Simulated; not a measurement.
# ZnSe (Stilleite, F-43m) under uniaxial strain along [001], part 3 of 3

Wanted: the shifts of the zone-centre modes of ZnSe (Stilleite, F-43m) with strain.

DFT LDA, scalar-relativistic, plane waves, PAW; PAW set soft_1.

So far, highest optical mode at the zone centre (no LO-TO term) (cm⁻¹): step 4 (modes at rest) 218; step 6 (strain 4 %) 216.

### 8. Modes of this member: uniaxial strain of -4 % along [001]

The zone-centre modes follow for uniaxial strain of -4 % along [001], with the response to a field.

Input file input.yaml:

```yaml
crystal:
  lattice:
    - [0.0, 2.8270822894, 2.6723284084]
    - [2.8270822894, 0.0, 2.6723284084]
    - [2.8270822894, 2.8270822894, 0.0]
  atoms:
    - { symbol: Zn, position: [0.0, 0.0, 0.0] }
    - { symbol: Se, position: [0.75, 0.75, 0.75] }
kpoints:
  mp_grid: { grid: [12, 12, 12] }
hamiltonian:
  xc: lda
  pseudopotentials: { kind: paw, paw: { folder: soft_1 }, xc_functional: pbe }
scf:
  occupations: { method: fixed }
output:
  eigenvalues: true
phonons:
  method: dfpt
  dielectric: true
  rigid_motions: translations
```

The run is started by

```console
> dft run input.yaml --threads 4 --pin off --max-ram 10240MiB --backend cpu --events-out ev --progress --plain --runs-dir out
```

Numbers of over 12 decimals in the logs are rounded to 6 here.

The log of the run:

```text
[...]
Crystal: 2 atoms, lattice volume = 42.717 Å³
Basis set: ecut = 420 eV, 845 PW (Γ), exchange–correlation on 54×54×54 points (8 copies of the dense FFT grid, shifted against one another)
Bands: 18, of which v1, the nominal top of the filled ones, is band 14 counted from 1 (13 counted from 0)
Symmetry: 8 space group operations
k-points: 868 of 1728 (irreducible under 1 space group operation, time reversal used)
[...]
optical modes at Γ + LO–TO along q̂ = [1.0000, 0.0000, 0.0000]:
      ω (cm⁻¹)  modes    IR ((D/Å)²/amu)
[...]
optical modes at Γ + LO–TO along q̂ = [0.0000, 1.0000, 0.0000]:
      ω (cm⁻¹)  modes    IR ((D/Å)²/amu)
[...]
222.18      1             2.6272
        258.14      1             2.6272
  optical modes at Γ + LO–TO along q̂ = [0.0000, 0.0000, 1.0000]:
      ω (cm⁻¹)  modes    IR ((D/Å)²/amu)
        222.18      2             5.2543
        248.98      1             2.1926
[key lines of the parts left out:]
SCF converged after 10 iterations
Free energy (F): -8630.850553 eV
Fermi energy:    7.224724 eV
```

Wall time 3.5 min (4 threads of Arm Neoverse V1, shared host); peak memory 3.3 GiB; 13 min of CPU time.

This step gave:

```
sum-rule residual before enforcement                    : 1.11e-4 eV/Å²
miss of the charge sum rule                             : 2.95e-4 e
estimated error of the dielectric tensor                : 0.02016
estimated error of the Born charges                     : 0.01669 e
highest optical mode at the zone centre (no LO-TO term) : 222.2 cm⁻¹
lowest optical zone-centre mode                         : 217.1 cm⁻¹
mean high-frequency dielectric constant                 : 7.522
largest Born charge (third of the trace)                : 1.960 e
mean static dielectric constant                         : 10.07
top of the zone-centre spectrum with the field          : 258.1 cm⁻¹
```

Without the LO-TO term. Patterns of degenerate modes are one choice out of their space. The modes at Γ (shares of kinetic energy by element, %):

```tsv
mode	frequency (cm⁻¹)	symmetry	Zn %	Se %
1	0.0	acoustic	45	55
2	0.0	acoustic	45	55
3	0.0	acoustic	45	55
4	217.1	B2	55	45
5	222.2	E	55	45
6	222.2	E	55	45
```

Transverse modes. Infrared lines, with heights relative to the strongest:

```tsv
position (cm⁻¹)	label	relative intensity
217	B2	42
222	E	100
```

Without the LO-TO term the lowest optical mode is real, 217 cm⁻¹, and the highest lies at 222.2 cm⁻¹.

The log warns of the k mesh: “the force constants stand on the 12×12×12 k-mesh, whose period is 12.04 times the interband length at k = (0.0000, 0.0000, 0.0000), direct gap 1.149 eV, under 14: take them and everything formed from them as unconverged”. So the frequencies of this run count as unconverged too.

### 9. All members side by side

The members are set side by side, also those not shown above.

Stress is positive in compression; energies are extrapolated to zero smearing, and E0 is that at rest; the axis is the direction of the strain; the edges not held and the atoms are relaxed in each cell. State of the crystal along the series:

```tsv
strain (%)	stress along the axis (GPa)	free strain along [100] (%)	free strain along [010] (%)	E - E0 (meV/atom)	gap on mesh (eV)	ε∞ along the axis	ε∞ across the axis, mean	ε0 along the axis	ε0 across the axis, mean	largest Born charge in size, a third of the trace (e)	top mode with the field, highest of q along x, y and z (cm⁻¹)
-4	1.924	1.559	1.559	5.473	1.149	7.377	7.594	9.699	10.25	1.96	258.1
-3	1.482	1.159	1.159	3.115	1.173	7.403	7.564	9.788	10.2	1.961	256.9
-2	1.014	0.7646	0.7646	1.4	1.197	7.433	7.539	9.886	10.16	1.962	255.6
-1	0.5202	0.3774	0.3774	0.3559	1.222	7.468	7.52	9.994	10.13	1.965	254.3
0	-0.00238	0	0	0	1.247	7.507	7.507	10.11	10.11	1.969	252.8
1	-0.5423	-0.3759	-0.3759	0.3632	1.218	7.551	7.5	10.24	10.11	1.973	253.4
2	-1.11	-0.7407	-0.7407	1.462	1.187	7.6	7.5	10.38	10.11	1.978	254
3	-1.699	-1.098	-1.098	3.32	1.153	7.653	7.507	10.54	10.13	1.984	254.3
4	-2.31	-1.447	-1.447	5.95	1.118	7.711	7.521	10.7	10.16	1.992	254.6
```

Without the LO-TO term; optical modes are counted from below at rest and tracked from member to member by their patterns, and modes that stay within 0.3 cm⁻¹ of each other stand once; labels, where given, are those at rest; the edges not held and the atoms are relaxed in each cell. Optical modes along the series:

```tsv
strain (%)	optical mode 1 T2, doublet (cm⁻¹)	optical mode 2 T2, singlet (cm⁻¹)
-4	222.2	217.1
-3	221.3	217.5
-2	220.2	217.8
-1	219.1	217.9
0	217.8	217.8
1	216.5	217.6
2	215	217.3
3	213.4	216.8
4	211.8	216.1
```

Value and slope at zero strain of a cubic (a lower polynomial where under five rows exist) through the rows within 2 % of rest. Slopes at rest:

```tsv
mode	frequency (cm⁻¹)	shift per percent of strain (cm⁻¹)	shift per GPa of compressive stress (cm⁻¹)
optical mode 1 T2, doublet	217.8	-1.31	2.47
optical mode 2 T2, singlet	217.8	-0.11	0.21
```

### 10. What came out

```json
{"members": "9", "highest optical mode at the zone centre (no LO-TO term), at rest": "217.8 cm⁻¹", "Young’s modulus along [001]": "53.1 GPa", "optical mode 1 T2, doublet, shift per percent": "-1.31 cm⁻¹", "optical mode 2 T2, singlet, shift per percent": "-0.11 cm⁻¹"}
```

In words: The stress changes by 0.53 GPa for each percent, a Young’s modulus of 53 GPa along [001]. For each percent the free edge responds with -0.38 %. The strain lowers the symmetry: the level at 217.8 cm⁻¹ splits, into 222.2 and 217.1 cm⁻¹ at -4 %. Within 2 % of rest optical mode 2 T2, singlet bends away from a straight line, so a single slope holds only near rest. The fastest shift in the table of slopes is -1.3 cm⁻¹ for each percent (optical mode 1 T2, doublet), or 2.5 cm⁻¹ for each GPa of compressive stress. For small strain, the measured shift of a line that Raman or infrared light can see, divided by its slope, estimates the stress, if the state of stress is of this kind. For infrared-active modes these slopes hold for the transverse lines; longitudinal ones carry the field and shift otherwise. With the field response the log warns that the k mesh is coarse for the force constants too, so the frequencies are to be taken as unconverged. These are harmonic frequencies at zero temperature: anharmonic shifts, linewidths and thermal expansion are left out. The PAW files were made for PBE; the program adapts parts of them to the functional of the run, but their partial waves stay those of PBE, an approximation that was not tested in this session. Only the zone centre was solved, so an instability at another wavevector cannot show here.

[Logs are printed without paths, hosts, clocks, repeated set-up lines and the standing remarks that a program may print on its own settings, such as how far it seeks lower states.]

[Hosts, paths, dates, database ids (printed as entryN), source tags and the programs' standing remarks are cut or masked in the printed files.]
